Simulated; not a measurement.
**CaFeO2: orbital moments and g values**

Aim: the g tensor that the resonance of CaFeO2 should show and the anisotropy of its spins, with the hyperfine coupling at the magnetic ion.

Program: an electronic-structure code. Level of theory: DFT, PBE+U, plane-wave PAW, PAW set soft_2, collinear spin, scalar-relativistic. Results are calculated unless marked as measured.

### 1. The structure

The structure is tetragonal, space group P-42_1m (No. 113). Conventional cell: a = 5.564 Å, b = 5.564 Å, c = 3.452 Å, α = 90.00°, β = 90.00°, γ = 90.00°. Nearest to Fe lie 4 O at 2.04 Å. Ca has 6 O at 2.34 to 2.53 Å nearest. O has 2 Fe at 2.04 Å and 3 Ca at 2.34 to 2.53 Å nearest. Farther neighbours and most contacts between anions are not listed.

As a file:

```cif
data_structure
_symmetry_space_group_name_H-M 'P-42_1m'
_symmetry_Int_Tables_number 113
_cell_length_a 5.5643
_cell_length_b 5.5643
_cell_length_c 3.4520
_cell_angle_alpha 90.000
_cell_angle_beta 90.000
_cell_angle_gamma 90.000
_cell_volume 106.88
loop_
_atom_site_label
_atom_site_type_symbol
_atom_site_symmetry_multiplicity
_atom_site_Wyckoff_symbol
_atom_site_fract_x
_atom_site_fract_y
_atom_site_fract_z
_atom_site_occupancy
Fe1 Fe 2 a 0.50000 0.50000 0.00000 1
Ca1 Ca 2 c 0.00000 0.50000 0.59809 1
O1 O 4 e 0.28148 0.78148 0.86362 1
```

The structure is a relaxed one from the Materials Project, so its cell can be off by a few per cent.

The 2 Fe moments of the cell that is run start parallel. In a paramagnet exchange averages the ions' tensors into one line, which the cell's tensor stands for; it tells nothing where the spins pair up instead.

### 2. Parallel moments first

Parallel moments are the state that a strong field would give, and the simplest one in which the ions' g tensors add up.

input.yaml

```yaml
crystal:
  lattice:
    - [5.5642610001, 0.0, 0.0]
    - [0.0, 5.5642610001, 0.0]
    - [0.0, 0.0, 3.4520065]
  atoms:
    - { symbol: Fe, position: [0.5, 0.5, 0.0], spin: 4.0 }
    - { symbol: Fe, position: [0.0, 0.0, 0.0], spin: 4.0 }
    - { symbol: Ca, position: [0.0, 0.5, 0.598092] }
    - { symbol: Ca, position: [0.5, 0.0, 0.401908] }
    - { symbol: O, position: [0.281479, 0.781479, 0.863618] }
    - { symbol: O, position: [0.781479, 0.718521, 0.136382] }
    - { symbol: O, position: [0.718521, 0.218521, 0.863618] }
    - { symbol: O, position: [0.218521, 0.281479, 0.136382] }
magnetization:
  spin_polarized: true
kpoints:
  mp_grid: { grid: [3, 3, 5] }
scf:
  lower_state_search: "off"
  occupations: { method: fermi_dirac, width: 0.01 }
hamiltonian:
  xc: pbe
  hubbard: [{ species: Fe, l: d, u_eff: 4 }]
output:
  efg:
    contact_densities: true
    quadrupole_moments_barn: { Ca: -0.0408, O: -0.02558 }
  forces: true
  eigenstates:
    nscf_kmesh: { grid: [3, 3, 5] }
    top_band: c46
    magnetocrystalline_anisotropy:
      directions:
# [... lines on directions and stored grids left out ...]
```

Run with:

```sh
dft run input.yaml --threads 2 --pin off --max-ram 5120MiB --backend cpu --events-out ev --progress --plain --runs-dir out
```

Numbers of over 12 decimals in the logs are rounded to 6 here.

Output:

```text
[...]
Engine: dft, aarch64-unknown-linux-gnu
Pseudopotentials: kind: paw
Pseudopotential: Fe, paw, valence charge 16, recommended cutoff 420 eV (normal), Fe.paw
Pseudopotential: Ca, paw, valence charge 10, recommended cutoff 420 eV (normal), Ca.paw
Pseudopotential: O, paw, valence charge 6, recommended cutoff 420 eV (normal), O.paw
Functional definition: PBE
  parameter kappa = 0.804
  parameter beta = 0.066725
  exchange = pbe_x(kappa = kappa, mu = beta*pi^2/3)
  correlation = pbe_c(beta = beta)
Crystal: 8 atoms, lattice volume = 106.878 Å³
Basis set: ecut = 420 eV, 2079 PW (Γ), exchange–correlation on 80×80×48 points (8 copies of the dense FFT grid, shifted against one another)
Bands: 51, of which v1, the nominal top of the filled ones, is band 38 counted from 1 (37 counted from 0)
Symmetry: 8 space group operations
Space group: P-421m (ITA 113), of the structure as read, at distance tolerance 4.7e-5 Å
[...]
atom   7  O     -0.01080308    -0.01080308    -0.01838834
  atom   8  O     -0.01080308     0.01080308     0.01838834
  max |Σ_I F_I| component: 8.67e-17 eV/Å
--- PAW observables at the nuclei: V_zz in 10²¹ V/m², potentials from the cell's mean, atoms counted from 1 ---
  atom   1  Fe V_zz =    -5.660431   η = 0.0000   by run symmetry: allowed
            electrostatic potential = -3203.560051 V   contact ρ = 100564.731437 e/Å³   contact ρ_s (e/Å³): all electrons -3.056730, valence +5.530429
  atom   2  Fe V_zz =    -5.660431   η = 0.0000   by run symmetry: allowed
            electrostatic potential = -3203.560051 V   contact ρ = 100564.731437 e/Å³   contact ρ_s (e/Å³): all electrons -3.056730, valence +5.530429
[...]
--- Band table (eV; the first three rows and the last of 18) ---
[...]
Occupation matrices written to <dir>
Error: eigenstates: no magnetocrystalline anisotropy is made: a magnetisation across the run's, or on a Hubbard shell a current within its spins, of those that the spin–orbit coupling raises, lowers the energy: the state is no minimum against it. The table stands
[key lines of the parts left out:]
SCF converged after 13 iterations
Magnetization: 8.0000 μB (42.0000 up, 34.0000 down)
Free energy (F): -14867.448009 eV
Fermi energy:    10.185450 eV
```

Wall time 81 s (2 threads of Arm Neoverse V1, shared host); peak memory 0.53 GiB.

The cell carries 8.00 μB, but the spin-orbit pass declined: the parallel state is no minimum against a turn of the moments, as in an antiferromagnet. The run is repeated with a compensated pattern of the same cell; there g counts the ions' own orbital moments, each along its spin, and leaves out the ligands' share.

### 3. Spin density and spin-orbit coupling

One collinear run gives the spin density, also at the nuclei; a second pass then couples the two spin channels by spin-orbit coupling for several directions of the moment, which gives orbital moments and direction energies. U = 4 eV on Fe is meant to offset the tendency of semilocal functionals to spread the spin.

input.yaml: that of step 2 with these lines changed.

```diff
@@ -7,3 +7,3 @@
     - { symbol: Fe, position: [0.5, 0.5, 0.0], spin: 4.0 }
-    - { symbol: Fe, position: [0.0, 0.0, 0.0], spin: 4.0 }
+    - { symbol: Fe, position: [0.0, 0.0, 0.0], spin: -4.0 }
     - { symbol: Ca, position: [0.0, 0.5, 0.598092] }
```

Output:

```text
[...]
Crystal: 8 atoms, lattice volume = 106.878 Å³
Basis set: ecut = 420 eV, 2079 PW (Γ), exchange–correlation on 80×80×48 points (8 copies of the dense FFT grid, shifted against one another)
Bands: 51, of which v1, the nominal top of the filled ones, is band 38 counted from 1 (37 counted from 0)
Symmetry: 4 space group operations
[...]
k-points: 9 of 45 (time reversal used)
[...]
Starting moments: Σ|m| = 8 μB on 2 of 8 sites
Starting magnetic order: altermagnet, g-wave, planar spin-momentum locking; spin-degenerate planes through Γ normal to [0 1 0], [1 -1 0], [1 0 0], [1 1 0] of the run's lattice
[...]
SCF iter   1: F=—  HF=-14867.743015 eV  |F-HF|=—  |Δ(HF+E_count)|=         —  Δρ=5.74e-2 (↑5.74e-2 ↓5.74e-2)  dr2=1.15e1  dr2_m=2.17e-1  M=-0.000 μB ∫|m|=7.133 μB  β_m=0.30  ethr=3.10e-3  ⟨swp⟩=7.3  Hψ=3869  notcnv=0  defer=8
[...]
SCF iter  14: F=-14867.581893 eV  HF=-14867.581893 eV  |F-HF|=5.94e-8  |Δ(HF+E_count)|=   1.26e-8  Δρ=4.04e-6 (↑4.04e-6 ↓3.73e-6)  dr2=5.77e-8  dr2_m=3.36e-10  M=0.000 μB ∫|m|=7.498 μB  ethr=7.75e-12  ⟨swp⟩=1.3  Hψ=2456  notcnv=0
SCF 1 converged in 14 iterations: F = -14867.581893 eV  dr2 = 5.77e-8
[...]
NSCF: frozen V_eff on 9 k-points
Magnetocrystalline anisotropy: 0 of 9 k-points coupled
Magnetocrystalline anisotropy: 9 of 9 k-points coupled
SCF converged after 14 iterations
an eigenvalue changed by more than its tolerance at an iteration that met the thresholds in force, so the SCF went on 2 times, its first undamped step at iteration 13: the last check found none over its tolerance
Magnetization: 0.0000 μB (38.0000 up, 38.0000 down)
Absolute magnetization: 7.5012 μB (∫|ρ↑−ρ↓|, with the PAW one-centre terms)
[...]
Per-site moments (μB) at R_I (Å): [(3.298209, 0.840643), (-3.298218, 0.840643), (6.478935446472677e-8, 0.967147), (6.478935451851887e-8, 0.967147), (4.212672838708493e-6, 0.840643), (4.212672839153296e-6, 0.840643), (4.212672838723351e-6, 0.840643), (4.212672839035322e-6, 0.840643)]
Free energy (F): -14867.581893 eV
[...]
Internal energy: -14867.581893 eV  (E = F + TS)
E sigma→0 (E₀):  -14867.581893 eV
Fermi energy:    9.986756 eV
[...]
--- Forces (eV/Å), atoms counted from 1 ---
  atom   1  Fe     0.00000000     0.00000000     0.00000000
  atom   2  Fe    -0.00000000    -0.00000000     0.00000000
  atom   3  Ca    -0.00000000     0.00000000     0.02982590
  atom   4  Ca    -0.00000000     0.00000000    -0.02982590
  atom   5  O     -0.00996689    -0.00997052     0.04823774
  atom   6  O     -0.00997052     0.00996689    -0.04823774
  atom   7  O      0.00996689     0.00997052     0.04823774
  atom   8  O      0.00997052    -0.00996689    -0.04823774
  max |Σ_I F_I| component: 5.90e-17 eV/Å
[...]
atom   1  Fe V_zz =    -5.488473   η = 0.0000   by run symmetry: allowed
[...]
atom   2  Fe V_zz =    -5.488268   η = 0.0000   by run symmetry: allowed
[...]
atom   5  O  V_zz =    +5.186630   η = 0.4837   by run symmetry: allowed   C_q = -3.2080 MHz
[...]
atom   6  O  V_zz =    +5.186630   η = 0.4837   by run symmetry: allowed   C_q = -3.2080 MHz
[...]
atom   7  O  V_zz =    +5.186630   η = 0.4837   by run symmetry: allowed   C_q = -3.2080 MHz
[...]
atom   8  O  V_zz =    +5.186630   η = 0.4837   by run symmetry: allowed   C_q = -3.2080 MHz
[...]
--- Band table (eV; the first three rows and the last of 18) ---
[...]
Occupation matrices written to <dir>
```

The job ended after 84 s (2 threads; peak memory 0.51 GiB; 2.8 min of CPU time).

The moments cancel in the cell; S = 2 on each ion. Fe (atom 2) has 4 O at 2.04 Å round it and 3.30 μB in its sphere.

The spin-orbit pass by direction; the orbital moments are those of the ions, each taken along its own spin and added:

| direction | energy (meV) | orbital moment (μB) | on atom 1 (μB) |
| --- | --- | --- | --- |
| [1 0 0] | 0.0000 | 0.2212 | 0.1106 |
| [0 1 0] | 0.0000 | 0.2212 | 0.1106 |
| [0 0 1] | 4.6827 | 0.0153 | 0.0076 |
| [1 1 0] | -0.0013 | 0.2212 | 0.1106 |
| [1 0 1] | 2.3381 | 0.1183 | 0.0592 |
| [0 1 1] | 2.3381 | 0.1183 | 0.0592 |
| [1 1 1] | 1.5574 | 0.1526 | 0.0763 |

With g(n) = 2.0023 + L(n)/S, L and S summed over the cell's ions (S = 4), fitted to a symmetric tensor and averaged over the point group, the principal values are:

| g | axis x | axis y | axis z |
| --- | --- | --- | --- |
| 2.0061 | 0.00 | 0.00 | 1.00 |
| 2.0576 | 0.00 | 1.00 | 0.00 |
| 2.0576 | 1.00 | 0.00 | 0.00 |

The direction energies per ion, fitted to a tensor and divided by S(S − 1/2), give D = +6.29 cm⁻¹ (+189 GHz).

Isotropic hyperfine couplings from the spin density at the nuclei:

| atom | nucleus | atoms with this value | A_iso (MHz) |
| --- | --- | --- | --- |
| 1 | ⁵⁷Fe | 2 | -23.9 |

The ion's own value rests on core polarisation and comes out too small in this program at this level.

### 4. Levels and settings side by side

No level is known beforehand to be right for these quantities, so U, numerical settings and the datasets are varied. Also left out: LDA, antiparallel, where the gap closes (under 0.06 eV), so that a single-ion reading fails.

Times are on 2 threads of Arm Neoverse V1, shared host.

| run | mesh | time | moment (μB) | g₁ | g₂ | g₃ | D (MHz) | A_iso ⁵⁷Fe (MHz) |
| --- | --- | --- | --- | --- | --- | --- | --- | --- |
| PBE+U Fe 4 eV | 3×3×5 | 81 s | 4.00 | - | - | - | - | -16.4 |
| PBE+U Fe 4 eV, antiparallel | 3×3×5 | 84 s | 3.30 (sphere) | 2.0061 | 2.0576 | 2.0576 | 1.9e5 | -23.9 |
| PBE, antiparallel | 3×3×5 | 86 s | 3.07 (sphere) | 2.0100 | 2.0554 | 2.0554 | 1.9e5 | -25.6 |
| PBE+U Fe 5.5 eV, antiparallel | 3×3×5 | 81 s | 3.34 (sphere) | 2.0053 | 2.0595 | 2.0595 | 1.9e5 | -23.0 |
| PBE+U Fe 4 eV, 50 % more empty bands, antiparallel | 3×3×5 | 87 s | 3.30 (sphere) | 2.0060 | 2.0576 | 2.0576 | 1.9e5 | -23.9 |
| PBE+U Fe 4 eV, JTH datasets, antiparallel | 3×3×5 | 1.8 min | 3.30 (sphere) | 2.0056 | 2.0546 | 2.0546 | 1.9e5 | -23.2 |

### 5. Outcome

| Item | Value |
| --- | --- |
| spin | S = 2 on Fe, 4 O at 2.04 Å |
| g | ⊥ 2.0576, ∥ 2.0061 |
| D | +6.29 cm⁻¹ (+189 GHz) |
| A_iso on Fe, atom 1 | -23.9 MHz (⁵⁷Fe) |

**Reading.** As a paramagnet of local spins, CaFeO2 has S = 2 on each ion and g = ⊥ 2.0576, ∥ 2.0061, with D = +6.29 cm⁻¹ (+189 GHz) (PBE+U Fe 4 eV); the run puts the contact coupling on Fe at -24 MHz. The shift is positive: in a shell more than half full the orbital moment adds to the spin. D > 0: the spin prefers the plane across the main axis. The mean g shift is +0.038 at U = 0 eV, +0.038 at U = 4 eV and +0.039 at U = 5.5 eV. The run with 50 % more empty bands moves g by 0.0002. Over the levels the principal g values move by up to 0.0048. Other datasets (JTH, at their own cutoff of 1380 eV) move it by 0.0030. Over the levels whose D holds up it spans +6.29 cm⁻¹ (+189 GHz) to +6.32 cm⁻¹ (+189 GHz). The ion's coupling is -16 MHz with parallel and -24 MHz with antiparallel moments. The difference is the field sent by the neighbours, and the disordered paramagnet lies between. Orbital moments are counted in the atomic spheres alone. The contact coupling of a d ion comes from core polarisation, which the runs underestimate, at times by more than half, by the functional and perhaps by the program's treatment of the core; the orbital part of the hyperfine coupling isn't included. In a concentrated magnet the direction energies also hold anisotropic exchange.

[Logs are printed without paths, hosts, clocks, repeated set-up lines and the standing remarks that a program may print on its own settings, such as how far it seeks lower states.]

[Hosts, paths, dates, database ids (printed as entryN), source tags and the programs' standing remarks are cut or masked in the printed files.]

[A later check with an all-electron program, on Mn²⁺ in one crystal, gave about the same coupling, so for Mn the shortfall against experiment is probably not the program's treatment of the core; other ions were not checked so.]
